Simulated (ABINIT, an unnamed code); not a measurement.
**BiTeI (P3m1): one start, several treatments of the self-energy**

How much does the gap of BiTeI (P3m1) depend on the approximation to the self-energy?

Calculated with ABINIT 10.8.3; LDA and many-body steps on it, plane waves.

**The experiments to reproduce.**

- Gap 0.38 eV: onset of interband transitions in optical conductivity (n-type crystal, Fermi level in conduction band); infrared reflectance, Kramers-Kronig; bulk crystal (single crystal, n-type about 5e19 cm-3) (“Temperature dependent infrared spectroscopy of the Rashba spin-splitting semiconductor BiTeI”, 2012, arxiv:1209.1656).

## 1. Starting point

Symmetry: P3m1, No. 156, trigonal system. The conventional cell has a = 4.339 Å, b = 4.339 Å, c = 6.854 Å, α = 90.00°, β = 90.00°, γ = 120.00°. Nearest to Bi lie 3 Te at 3.02 Å and 3 I at 3.25 Å. Nearest to Te lie 3 Bi at 3.02 Å. I has 3 Bi at 3.25 Å nearest. Farther neighbours and most contacts between anions are not listed.

 The runs that relaxed it are not among those shown. Spin-orbit coupling is left out unless a step names it.

## 2. Empty states on the mesh, 3×3×2 mesh, 648 bands

This step: ABINIT 10.8.3; DFT, LDA, plane waves, norm-conserving pseudopotentials.

The sums over transitions need many empty states on a uniform mesh; this step solves for them.

File run.abi:

```
acell 3*1.0 Angstrom
rprim 
  4.339000001720 -0.000000000399 0.000000000000
  -2.169500000514 3.757684228710 0.000000000000
  0.000000000000 0.000000000000 6.854000000000
ntypat 3
znucl 83 52 53
natom 3
typat 1 2 3
xred 
  -0.000000000000 -0.000000000000 0.921045105949
  0.666666666667 0.333333333333 0.674954292903
  0.333333333333 0.666666666667 0.223300591148
pp_dirpath "pseudos"
pseudos "Bi.upf, Te.upf, I.upf"
ecut 39
ngkpt 3 3 2
nshiftk 1
shiftk 0 0 0
kptopt 1
chksymbreak 0
iscf -2
irdden 1
istwfk *1
nband 648
nbdbuf 58
tolwfr 1e-09
nstep 60
prtvol 0
indata_prefix "in"
outdata_prefix "out"
tmpdata_prefix "tmp"
```

The run is started by

```sh
$ OMP_NUM_THREADS=1 mpirun -n 6 abinit run.abi > log
```

Numbers of over 12 decimals in the logs are rounded to 6 here.

What it wrote:

```text
.Version 10.8.3 of ABINIT. v10.8.2 released Aug 2026.

 Symmetries : space group P3 m 1 (#156); Bravais hP (primitive hexag.)
[... echo of the input left out ...]
== DATASET  1 ==================================================================
-   mpi_nproc: 6, omp_nthreads: 1 (-1 if OMP is not activated)

--- !DatasetInfo
iteration_state: {dtset: 1, }
dimensions: {natom: 3, nkpt: 6, mband: 648, nsppol: 1, nspinor: 1, nspden: 1, mpw: 8832, }
cutoff_energies: {ecut:  39.0, pawecutdg:  -1.0, }
[...]
6.35526    6.36748    6.36981    6.36993    6.38809    6.38843    6.41678    6.41877
   6.42567    6.44428    6.45314    6.45466    6.46275    6.47541    6.48335    6.49441
 prteigrs : prtvol=0 or 1, do not print more k-points.

== END DATASET(S) ==============================================================
================================================================================

 -outvars: echo values of variables after computation  --------
            nband         648
             nkpt           6
          spgroup         156
 [... the other variables as echoed above ...]

 Calculation completed.
```

It took 21 min on 6 MPI ranks of Arm Neoverse N1, shared host; peak memory 1.3 GiB.

Numbers from this step:

```
gap                                                           : 1.113 eV
k of the valence top                                          : 0, 0, 0.5
k of the conduction bottom                                    : 0, 0, 0.5
least direct gap                                              : 1.113 eV
k points computed                                             : 6
lowest point of the top converged band, above the valence top : 158.4546 eV
```

On this mesh the gap is 1.113 eV.

The density comes from a self-consistent run that is not shown.

## 3. Screening, 3×3×2 mesh, 259 bands, screening to 176.9 eV

The RPA dielectric matrix is built and inverted for each q.

This step: RPA screening on LDA, plane waves, norm-conserving pseudopotentials.

run.abi: that of step 2 with these lines changed.

```diff
@@ -21,10 +21,11 @@
 chksymbreak 0
-iscf -2
-irdden 1
 istwfk *1
-nband 648
-nbdbuf 58
-tolwfr 1e-09
-nstep 60
-prtvol 0
+occopt 1
+irdwfk 1
+optdriver 3
+nband 259
+ecuteps 6.5
+inclvkb 2
+awtr 1
+symchi 1
 indata_prefix "in"
```

The run is started by

```sh
$ OMP_NUM_THREADS=1 mpirun -n 8 abinit run.abi > log
```

What it wrote:

```text
.Version 10.8.3 of ABINIT. v10.8.2 released Aug 2026.

 Symmetries : space group P3 m 1 (#156); Bravais hP (primitive hexag.)
[... echo of the input left out ...]
== DATASET  1 ==================================================================
-   mpi_nproc: 8, omp_nthreads: 1 (-1 if OMP is not activated)

--- !DatasetInfo
iteration_state: {dtset: 1, }
dimensions: {natom: 3, nkpt: 6, mband: 259, nsppol: 1, nspinor: 1, nspden: 1, mpw: 8832, }
cutoff_energies: {ecut:  39.0, pawecutdg:  -1.0, }
electrons: {nelect:   6.40000000E+01, charge:   0.00000000E+00, occopt:   1.00000000E+00, tsmear:   1.00000000E-02, }

 SCREENING: Calculation of the susceptibility and dielectric matrices

 Based on a program developped by R.W. Godby, V. Olevano, G. Onida, and L. Reining.
 Incorporated in ABINIT by V. Olevano, G.-M. Rignanese, and M. Torrent.
.Using double precision arithmetic ; gwpc =  8

[... cell and pseudopotentials left out ...]
--------------------------------------------------------------------------------

 ==== K-mesh for the wavefunctions ====
 Number of points in the irreducible wedge :     6
[... list of points left out ...]
 Together with  6 symmetry operations and time-reversal symmetry
 yields    18 points in the full Brillouin Zone.

 ==== Q-mesh for the screening function ====
 Number of points in the irreducible wedge :     6
[... list of points left out ...]
 Together with  6 symmetry operations and time-reversal symmetry
 yields    18 points in the full Brillouin Zone.

 setmesh: FFT mesh size selected  =    30x   30x   54
          total number of points  =        48600

 vcoul_init : cutoff-mode = AUXILIARY_FUNCTION
 q-points for optical limit:   1
     1)      0.000010    0.000020    0.000030

- screening: taking advantage of time-reversal symmetry
- Maximum band index for partially occupied states nbvw = 32
- Remaining bands to be divided among processors   nbcw = 227
- Number of bands treated by each node ~28

 Number of electrons calculated from density =   64.0000; Expected =   64.0000
 average of density, n =  0.084865
 r_s =    1.4117
 omega_plasma =   28.1009 [eV]

 calculating chi0 at frequencies [eV] :
  1    0.000000E+00    0.000000E+00
  2    0.000000E+00    2.810090E+01

--------------------------------------------------------------------------------
  q-point number  1        q = ( 0.000000, 0.000000, 0.000000) [r.l.u.]
--------------------------------------------------------------------------------
[... chi0 elements left out ...]
 For q-point:  0.000010 0.000020 0.000030
  dielectric constant =  15.6671
  dielectric constant without local fields =  18.9064

  Average fulfillment of the sum rule on Im[epsilon] for q-point    1 :     77.42  [%]
[... wings left out ...]
  q-point number  2        q = ( 0.333333, 0.000000, 0.000000) [r.l.u.]
--------------------------------------------------------------------------------
[... chi0 elements left out ...]
  Average fulfillment of the sum rule on Im[epsilon] for q-point    2 :     82.29  [%]

 [... 4 further q-points ...]
```

Run time: 5.7 min. Hardware: 8 MPI ranks; peak memory 3.4 GiB; 45 min of CPU time.

This step gave:

| Property | Result |
| --- | --- |
| ε∞ with local fields, on this mesh, along the program's q direction | 15.67 |
| the same without local fields | 18.91 |
| plasma frequency | 28.10 eV |
| plane waves in the screening matrix | 603 |

Local fields lower ε∞ by 17 %. On a Γ-centred mesh this coarse the value itself is usually too large, while a short band sum pulls it down.

## 4. G0W0, Godby-Needs plasmon pole

The self-energy is evaluated for the states that the input lists, and the levels follow from it, in one-shot runs by the linearised quasiparticle equation.

This step: G0W0 on LDA, plane waves, norm-conserving pseudopotentials.

run.abi: that of step 3 with these lines changed.

```diff
@@ -24,8 +24,17 @@
 irdwfk 1
-optdriver 3
+optdriver 4
 nband 259
+gwcalctyp 0
+ecutsigx 39
+symsigma 1
+nkptgw 2
+kptgw 
+  0.0000000000 0.0000000000 0.5000000000
+  0.0000000000 0.0000000000 0.0000000000
+bdgw 
+  30 35
+  30 35
 ecuteps 6.5
-inclvkb 2
-awtr 1
-symchi 1
+irdscr 1
+ppmodel 1
 indata_prefix "in"
```

What it wrote:

```text
.Version 10.8.3 of ABINIT. v10.8.2 released Aug 2026.

 Symmetries : space group P3 m 1 (#156); Bravais hP (primitive hexag.)
[... echo of the input left out ...]
== DATASET  1 ==================================================================
-   mpi_nproc: 8, omp_nthreads: 1 (-1 if OMP is not activated)

--- !DatasetInfo
iteration_state: {dtset: 1, }
dimensions: {natom: 3, nkpt: 6, mband: 259, nsppol: 1, nspinor: 1, nspden: 1, mpw: 8832, }
cutoff_energies: {ecut:  39.0, pawecutdg:  -1.0, }
electrons: {nelect:   6.40000000E+01, charge:   0.00000000E+00, occopt:   1.00000000E+00, tsmear:   1.00000000E-02, }

 SIGMA: Calculation of the GW corrections

 Based on a program developped by R.W. Godby, V. Olevano, G. Onida, and L. Reining.
 Incorporated in ABINIT by V. Olevano, G.-M. Rignanese, and M. Torrent.
.Using double precision arithmetic ; gwpc =  8

[... cell and pseudopotentials left out ...]
--------------------------------------------------------------------------------

 ==== K-mesh for the wavefunctions ====
 Number of points in the irreducible wedge :     6
[... list of points left out ...]
 Together with  6 symmetry operations and time-reversal symmetry
 yields    18 points in the full Brillouin Zone.

 ==== Q-mesh for screening function ====
 Number of points in the irreducible wedge :     6
[... list of points left out ...]
 Together with  6 symmetry operations and time-reversal symmetry
 yields    18 points in the full Brillouin Zone.

 vcoul_init : cutoff-mode = AUXILIARY_FUNCTION
 q-points for optical limit:   1
     1)      0.000010    0.000020    0.000030
 setmesh: FFT mesh size selected  =    40x   40x   75
          total number of points  =       120000

 Number of electrons calculated from density =   64.0000; Expected =   64.0000
 average of density, n =  0.084865
 r_s =    1.4117
 omega_plasma =   28.1009 [eV]

 === KS Band Gaps ===
  >>>> For spin  1
   Minimum direct gap =   1.1126 [eV], located at k-point      :   0.0000  0.0000  0.5000
   Fundamental gap    =   1.1126 [eV], Top of valence bands at :   0.0000  0.0000  0.5000
                                       Bottom of conduction at :   0.0000  0.0000  0.5000
 SIGMA fundamental parameters:
 PLASMON POLE MODEL  1
 number of plane-waves for SigmaX                 8785
 number of plane-waves for SigmaC and W            603
 number of plane-waves for wavefunctions          8785
 number of bands                                   259
 number of independent spin polarizations            1
 number of spinorial components                      1
 number of k-points in IBZ                           6
 number of q-points in IBZ                           6
 number of symmetry operations                       6
 number of k-points in BZ                           18
 number of q-points in BZ                           18
 number of frequencies for dSigma/dE                 9
 frequency step for dSigma/dE [eV]                0.25
 number of omega for Sigma on real axis              0
 max omega for Sigma on real axis  [eV]           0.00
 zcut for avoiding poles [eV]                     0.10

 EPSILON^-1 parameters (SCR file):
 dimension of the eps^-1 matrix on file            603
 dimension of the eps^-1 matrix used               603
 number of plane-waves for wavefunctions          8785
 number of bands                                   259
 number of q-points in IBZ                           6
 number of frequencies                               2
 number of real frequencies                          1
 number of imag frequencies                          1

 matrix elements of self-energy operator (all in [eV])

 Perturbative Calculation

--- !SelfEnergy_ee
iteration_state: {dtset: 1, }
kpoint     : [   0.000,    0.000,    0.500, ]
spin       : 1
KS_gap     :    1.113
QP_gap     :    1.597
Delta_QP_KS:    0.485
data: !SigmaeeData |
     Band     E0 <VxcDFT>   SigX SigC(E0)      Z dSigC/dE  Sig(E)    E-E0       E
       30   4.036 -13.201 -15.295   1.469   0.789  -0.268 -13.694  -0.493   3.543
       31   4.036 -13.201 -15.295   1.469   0.789  -0.268 -13.694  -0.493   3.543
       32   4.650 -13.117 -14.061   0.723   0.793  -0.261 -13.293  -0.176   4.474
       33   5.763 -11.988  -8.336  -3.267   0.804  -0.244 -11.679   0.309   6.072
       34   6.473 -12.278  -8.579  -3.233   0.799  -0.252 -11.906   0.372   6.845
       35   6.473 -12.278  -8.579  -3.233   0.799  -0.252 -11.906   0.372   6.845

--- !SelfEnergy_ee
iteration_state: {dtset: 1, }
kpoint     : [   0.000,    0.000,    0.000, ]
spin       : 1
KS_gap     :    2.320
QP_gap     :    2.777
Delta_QP_KS:    0.457
data: !SigmaeeData |
     Band     E0 <VxcDFT>   SigX SigC(E0)      Z dSigC/dE  Sig(E)    E-E0       E
[...]
33   6.211 -11.991  -8.406  -3.253   0.799  -0.252 -11.725   0.266   6.477
       34   6.761 -12.608  -8.877  -3.281   0.797  -0.255 -12.250   0.359   7.120
       35   6.761 -12.608  -8.877  -3.281   0.797  -0.255 -12.250   0.359   7.120

== END DATASET(S) ==============================================================
================================================================================

 -outvars: echo values of variables after computation  --------
           etotal      0.0000000000E+00
            nband         259
             nkpt           6
          spgroup         156
 [... the other variables as echoed above ...]

 Calculation completed.
```

Elapsed: 98 s, on 8 MPI ranks; peak memory 3.2 GiB.

This step gave:

```
G0W0 gap on the points computed              : 1.598 eV
starting gap on the mesh                     : 1.113 eV
k of the valence top                         : 0, 0, 0.5
k of the conduction bottom                   : 0, 0, 0.5
Z at the valence top                         : 0.793
Z at the conduction bottom                   : 0.804
least direct G0W0 gap on the computed points : 1.598 eV
```

The gap on the mesh goes from 1.11 eV to 1.60 eV, a correction of +0.49 eV.

## 5. G0W0, Engel-Farid plasmon pole

run.abi: that of step 4 with these lines changed.

```diff
@@ -38,3 +38,3 @@
 irdscr 1
-ppmodel 1
+ppmodel 4
 indata_prefix "in"
```

What it wrote:

```text
.Version 10.8.3 of ABINIT. v10.8.2 released Aug 2026.

 Symmetries : space group P3 m 1 (#156); Bravais hP (primitive hexag.)
[... echo of the input left out ...]
== DATASET  1 ==================================================================
-   mpi_nproc: 8, omp_nthreads: 1 (-1 if OMP is not activated)

--- !DatasetInfo
iteration_state: {dtset: 1, }
dimensions: {natom: 3, nkpt: 6, mband: 259, nsppol: 1, nspinor: 1, nspden: 1, mpw: 8832, }
cutoff_energies: {ecut:  39.0, pawecutdg:  -1.0, }
electrons: {nelect:   6.40000000E+01, charge:   0.00000000E+00, occopt:   1.00000000E+00, tsmear:   1.00000000E-02, }

 SIGMA: Calculation of the GW corrections

 Based on a program developped by R.W. Godby, V. Olevano, G. Onida, and L. Reining.
 Incorporated in ABINIT by V. Olevano, G.-M. Rignanese, and M. Torrent.
.Using double precision arithmetic ; gwpc =  8

[... cell and pseudopotentials left out ...]
--------------------------------------------------------------------------------

 ==== K-mesh for the wavefunctions ====
 Number of points in the irreducible wedge :     6
[... list of points left out ...]
 Together with  6 symmetry operations and time-reversal symmetry
 yields    18 points in the full Brillouin Zone.

 ==== Q-mesh for screening function ====
 Number of points in the irreducible wedge :     6
[... list of points left out ...]
 Together with  6 symmetry operations and time-reversal symmetry
 yields    18 points in the full Brillouin Zone.

 vcoul_init : cutoff-mode = AUXILIARY_FUNCTION
 q-points for optical limit:   1
     1)      0.000010    0.000020    0.000030
 setmesh: FFT mesh size selected  =    40x   40x   75
          total number of points  =       120000

 Number of electrons calculated from density =   64.0000; Expected =   64.0000
[...]
number of omega for Sigma on real axis              0
 max omega for Sigma on real axis  [eV]           0.00
 zcut for avoiding poles [eV]                     0.10

 EPSILON^-1 parameters (SCR file):
 dimension of the eps^-1 matrix on file            603
 dimension of the eps^-1 matrix used               603
 number of plane-waves for wavefunctions          8785
 number of bands                                   259
 number of q-points in IBZ                           6
 number of frequencies                               2
 number of real frequencies                          1
 number of imag frequencies                          1

 matrix elements of self-energy operator (all in [eV])

 Perturbative Calculation

--- !SelfEnergy_ee
iteration_state: {dtset: 1, }
kpoint     : [   0.000,    0.000,    0.500, ]
spin       : 1
KS_gap     :    1.113
QP_gap     :    1.624
Delta_QP_KS:    0.512
data: !SigmaeeData |
     Band     E0 <VxcDFT>   SigX SigC(E0)      Z dSigC/dE  Sig(E)    E-E0       E
       30   4.036 -13.201 -15.295   1.298   0.786  -0.273 -13.827  -0.626   3.410
       31   4.036 -13.201 -15.295   1.298   0.786  -0.273 -13.827  -0.626   3.410
       32   4.650 -13.117 -14.061   0.512   0.792  -0.262 -13.460  -0.343   4.307
[...]
--- !SelfEnergy_ee
iteration_state: {dtset: 1, }
kpoint     : [   0.000,    0.000,    0.000, ]
spin       : 1
KS_gap     :    2.320
QP_gap     :    2.779
Delta_QP_KS:    0.459
data: !SigmaeeData |
     Band     E0 <VxcDFT>   SigX SigC(E0)      Z dSigC/dE  Sig(E)    E-E0       E
[...]
34   6.761 -12.608  -8.877  -3.429   0.796  -0.256 -12.367   0.241   7.002
       35   6.761 -12.608  -8.877  -3.429   0.796  -0.256 -12.367   0.241   7.002

== END DATASET(S) ==============================================================
================================================================================

 -outvars: echo values of variables after computation  --------
           etotal      0.0000000000E+00
            nband         259
             nkpt           6
          spgroup         156
 [... the other variables as echoed above ...]

 Calculation completed.
```

Run time: 39 s. Hardware: 8 MPI ranks; peak memory 2.7 GiB; 5.2 min of CPU time.

Numbers from this step:

```yaml
g0w0_gap_on_the_points_computed: 1.624 eV
starting_gap_on_the_mesh: 1.113 eV
k_of_the_valence_top: 0, 0, 0.5
k_of_the_conduction_bottom: 0, 0, 0.5
z_at_the_valence_top: 0.792
z_at_the_conduction_bottom: 0.805
least_direct_g0w0_gap_on_the_computed_points: 1.624 eV
```

Against G0W0 in ABINIT (3×3×2 mesh, 259 bands, screening to 176.9 eV, Godby-Needs plasmon pole), the gap moves by +0.026 eV.

[end of part 1 of 2]

[Paths, hosts, dates, memory and timing lines, banners, echoed tables and standing remarks are left out of the program output.]

[Logs are printed without paths, hosts, clocks, repeated set-up lines and the standing remarks that a program may print on its own settings, such as how far it seeks lower states.]

[Runs of the session that timed out or met a known fault of the program may be left out.]

[Hosts, paths, dates, database ids (printed as entryN), source tags and the programs' standing remarks are cut or masked in the printed files.]

[G0W0 gaps are taken among the corrected bands and points alone; a level outside them can change the order at an edge.]

[Where the unnamed code stands beside ABINIT at settings called matched, ABINIT's density can come from a denser mesh and the files from another edition; pairs whose starting gaps differed by over 0.03 eV were left out, so agreement reads better than it is.]
